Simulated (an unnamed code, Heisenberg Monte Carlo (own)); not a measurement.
## GdTe: the spin model worked by hand

Given the computed couplings of GdTe, work out by hand what they imply, and check the program's own numbers.

Program: the unnamed code. Level of theory: LDA with U = 4.8 eV on Gd f; plane-wave spin-polarised DFT, collinear, default PAW files, exchange couplings from one run's states. Results are calculated unless marked as measured.

In doubt: warnings of the run leave room for a lower electronic state (unnamed code), so energies may not be the lowest and differences between runs may mislead; couplings from runs with rigid moments are approximate, which bears on exchange couplings and what follows from them.

### 1. The starting structure

It takes space group P-6m2 (No. 187, hexagonal). Conventional cell: a = 4.142 Å, b = 4.142 Å, c = 4.105 Å, α = 90.00°, β = 90.00°, γ = 120.00°. Gd has 6 Te at 3.15 Å nearest. Te has 6 Gd at 3.15 Å nearest. Farther neighbours and most contacts between anions are not listed.

Structure file:

```cif
data_structure
_symmetry_space_group_name_H-M 'P 1'
_symmetry_Int_Tables_number 1
_cell_length_a 4.1415
_cell_length_b 4.1415
_cell_length_c 4.1052
_cell_angle_alpha 90.000
_cell_angle_beta 90.000
_cell_angle_gamma 120.000
_cell_volume 60.98
loop_
_atom_site_label
_atom_site_type_symbol
_atom_site_fract_x
_atom_site_fract_y
_atom_site_fract_z
_atom_site_occupancy
Gd1 Gd 0.00000 0.00000 0.50000 1
Te2 Te 0.66667 0.33333 0.00000 1
```

### 2. Given

Contents of input.yaml:

```yaml
crystal:
  lattice:
    - [4.1415481358, 0.0, 0.0]
    - [-2.0707740679, 3.5866858966, 0.0]
    - [0.0, 0.0, 4.10524389]
  atoms:
    - { symbol: Gd, position: [0.0, 0.0, 0.5], spin: 7.3 }
    - { symbol: Te, position: [0.66666667, 0.33333333, 0.0] }
magnetization:
  spin_polarized: true
kpoints:
  mp_grid: { grid: [8, 8, 8] }
  band_path:
    path:
      - [0.0, 0.0, 0.0]
      - [0.5, 0.0, 0.0]
      - [0.3333333333, 0.3333333333, 0.0]
      - [0.0, 0.0, 0.0]
      - [0.0, 0.0, 0.5]
      - [0.5, 0.0, 0.5]
      - [0.3333333333, 0.3333333333, 0.5]
    npoints: 11
hamiltonian:
  xc: lda
  hubbard: { sites: [{ species: Gd, l: f, u_eff: 4.8 }] }
scf:
  occupations: { method: fermi_dirac, width: 0.05 }
  lower_state_search: "off"
output:
  write_bands: true
  eigenstates:
    nscf_kmesh: { grid: [8, 8, 8] }
    top_band: c51
    exchange_couplings: { magnetic: [{ species: Gd }], moments: constrained }
checkpoint:
  read: ground.run
```

The run is started by

```console
> dft run input.yaml --threads 2 --pin off --max-ram 5120MiB --backend cpu --events-out ev --progress --plain --runs-dir out
```

Numbers of over 12 decimals in the logs are rounded to 6 here.

Output:

```text
[...]
k-point 0 ↑: bands = [... 13 lower, 3.8336, 3.8336, 3.8340, 3.8541, 9.6281, 9.6281, 10.0328, 10.4178, ... 4 higher]
  k-point 1 ↑: bands = [... 13 lower, 3.8329, 3.8385, 3.8385, 3.8541, 8.8004, 9.7009, 9.7009, 11.4177, ... 4 higher]
  k-point 2 ↑: bands = [... 13 lower, 3.8323, 3.8477, 3.8477, 3.8542, 7.4538, 9.8816, 9.8816, 12.4556, ... 4 higher]
  k-point 49 ↓: bands = [... 13 lower, 12.8783, 13.6151, 13.6563, 13.7114, 13.7349, 13.7354, 13.7715, 13.7783, ... 4 higher]
Occupation matrices written to <dir>
[key lines of the parts left out:]
SCF converged after 2 iterations
Magnetization: 7.8269 μB (20.9135 up, 13.0865 down)
Free energy (F): -15956.673428 eV
Fermi energy:    12.005670 eV
```

The job ended after 2.7 min (2 threads of Arm Neoverse V1, shared host; peak memory 2.1 GiB; 5.3 min of CPU time).

This run about the ferromagnetic state, at constrained moments, gave the couplings below. The convention is E = −Σ J_ij e_i·e_j over ordered pairs of unit vectors, so every pair counts twice and J > 0 favours parallel moments. The Gd atoms that carry the moments see the same couplings, so one of them stands for all; s is +1 for neighbours whose moment is parallel in this state and −1 for opposed ones.

```tsv
distance (Å)	neighbours z	s	J (meV)
4.11	2	+1	1.82
4.14	6	+1	5.59
5.83	12	+1	1.09
7.17	6	+1	-0.167
8.21	2	+1	0.011
8.27	12	+1	0.222
8.28	6	+1	-0.131
9.20	12	+1	0.0625
9.24	12	+1	-0.145
10.90	12	+1	0.0131
10.96	12	+1	-0.124
```

Shells beyond 10.96 Å are left out: from this cut on the running sum stays, over the next shells, within 2.5 % of the sum out to 11.7 Å, so closeness to the program's value is partly built in; the exercise shows the formula.

### 3. Mean-field temperature

Replace the neighbours of one spin by their thermal mean, ⟨e_j⟩ = s_j m ẑ. Since each pair enters the energy twice, the spin feels E = −h e_z with h = 2 J₀ m and J₀ = Σ z s J. A classical unit vector in this field has m = L(h/k_BT), and the Langevin function starts as L(x) ≈ x/3. A solution with m ≠ 0 first appears where 2 J₀/(3 k_BT) = 1.

| distance (Å) | z × s × J | term (meV) | running J₀ (meV) | 2 J₀/3k_B (K) |
| --- | --- | --- | --- | --- |
| 4.11 | 2 × (+1) × (1.82) | 3.64 | 3.64 | 28.2 |
| 4.14 | 6 × (+1) × (5.59) | 33.5 | 37.2 | 288 |
| 5.83 | 12 × (+1) × (1.09) | 13.1 | 50.3 | 389 |
| 7.17 | 6 × (+1) × (-0.167) | -1.00 | 49.3 | 381 |
| 8.21 | 2 × (+1) × (0.011) | 0.022 | 49.3 | 381 |
| 8.27 | 12 × (+1) × (0.222) | 2.66 | 51.9 | 402 |
| 8.28 | 6 × (+1) × (-0.131) | -0.786 | 51.2 | 396 |
| 9.20 | 12 × (+1) × (0.0625) | 0.75 | 51.9 | 402 |
| 9.24 | 12 × (+1) × (-0.145) | -1.74 | 50.2 | 388 |
| 10.90 | 12 × (+1) × (0.0131) | 0.157 | 50.3 | 389 |
| 10.96 | 12 × (+1) × (-0.124) | -1.49 | 48.8 | 378 |

With k_B = 0.08617 meV/K: T = 2 × 48.84 / (3 × 0.08617) = 378 K. The program, summing all shells, gives 389 K.

### 4. A magnon energy

A small precession e_i ∝ exp(iq·R_i) about the ferromagnet obeys ħω(q) = (2g/μ)[J(0) − J(q)], without damping, with g = 2, μ = 7.824 the moment in Bohr magnetons that a rotation carries, and J(q) = Σ J cos(q·R). At the point H, q = (0.333, 0.333, 0.500) in fractions of the reciprocal vectors:

| distance (Å) | z | Σ cos(q·R) | (z − Σ cos) × J (meV) |
| --- | --- | --- | --- |
| 4.11 | 2 | -2.00 | 7.28 |
| 4.14 | 6 | -3.00 | 50.3 |
| 5.83 | 12 | 6.00 | 6.54 |
| 7.17 | 6 | 6.00 | -1.3e-7 |
| 8.21 | 2 | 2.00 | 0 |
| 8.27 | 12 | -12.00 | 5.33 |
| 8.28 | 6 | -3.00 | -1.18 |
| 9.20 | 12 | -6.00 | 1.12 |
| 9.24 | 12 | 6.00 | -0.870 |
| 10.90 | 12 | 12.00 | 2.1e-8 |
| 10.96 | 12 | -6.00 | -2.23 |

The sum is 66.3 meV, so ħω = 4 × 66.30 / 7.824 = 33.9 meV. The program's branch has 34.6 meV there.

### 5. A check against total energies

The energy of a collinear order is −Σ z s J a spin, with the signs s of that order. Summed by program over every pair out to 11.7 Å, against the free energies of self-consistent runs at a smearing of 0.05 eV (meV a magnetic atom, above «ferro +»; q in fractions of the reciprocal vectors of the smallest cell):

| typed order | from the couplings | self-consistent | largest moment (μB) |
| --- | --- | --- | --- |
| antiferro q=(0,0,1/2) +− | 35.3 | 49.2 | 7.29 |
| antiferro q=(0,1/2,1/2) +− | 56.9 | 96.4 | 7.19 |
| antiferro q=(0,1/2,0) +− | 63.7 | 105 | 7.16 |

### 6. Results

```yaml
j0_from_the_table: 48.8 meV
mean_field_temperature_by_hand: 378 K
mean_field_temperature_of_the_program: 389 K
magnon_at_h_by_hand_and_by_the_program: 33.9 and 34.6 meV
```

**Reading.** The table gives J₀ = 48.8 meV and a mean-field temperature of 378 K, 2.8 % from the program's value. Summed by distance, the neighbours at 4.14 Å support the order most, with 33.5 meV. The negative terms, 4 of 11, work against the order and lower J₀ by 5.02 meV together. The couplings miss the energies of the other orders by up to 41 %; leaving out the last 1 Å of pairs moves the sums by up to 1.77 meV. Fluctuations lower the estimate: 284 K by Monte Carlo (own code), smoothed heat-capacity peak and 316 K by its susceptibility peak, against 389 K in mean field.

Caveats: Couplings at another state differ pair by pair by 18 % of their summed size (both at rigid moments); this tests the other formula, not the couplings tabled. In sibling runs with other settings (the kind of rotation and the Hubbard U; 7 of 7 at rigid moments) the mean-field temperature, where this order stays the lowest by its couplings, runs from 465 to 692 K. This exercise is set only for crystals whose listed pairs give the program's mean-field value within 4 %, so that agreement is no test of the method. Temperatures are for classical spins of fixed length. Couplings of f moments are uncertain: rigid ones can be several times the constrained ones, and both can miss. The cell is a computed entry of a database, at its computed volume; whether it is the phase that this substance takes at low temperature was not checked, so the results belong to this structure alone. The program's own search for lower states was off in the run that this rests on. The 4f shell is half filled, so it carries no orbital moment to first order.

[Logs and program files are shortened in this print: banners, set-up blocks, solver, clock and traceback lines can be left out without a mark of their own.]

[Logs are printed without paths, hosts, clocks, repeated set-up lines and the standing remarks that a program may print on its own settings, such as how far it seeks lower states.]

[Hosts, paths, dates, database ids (printed as entryN), source tags and the programs' standing remarks are cut or masked in the printed files.]

[Where a cell is said to come from a database of computed structures, the database is the Materials Project.]
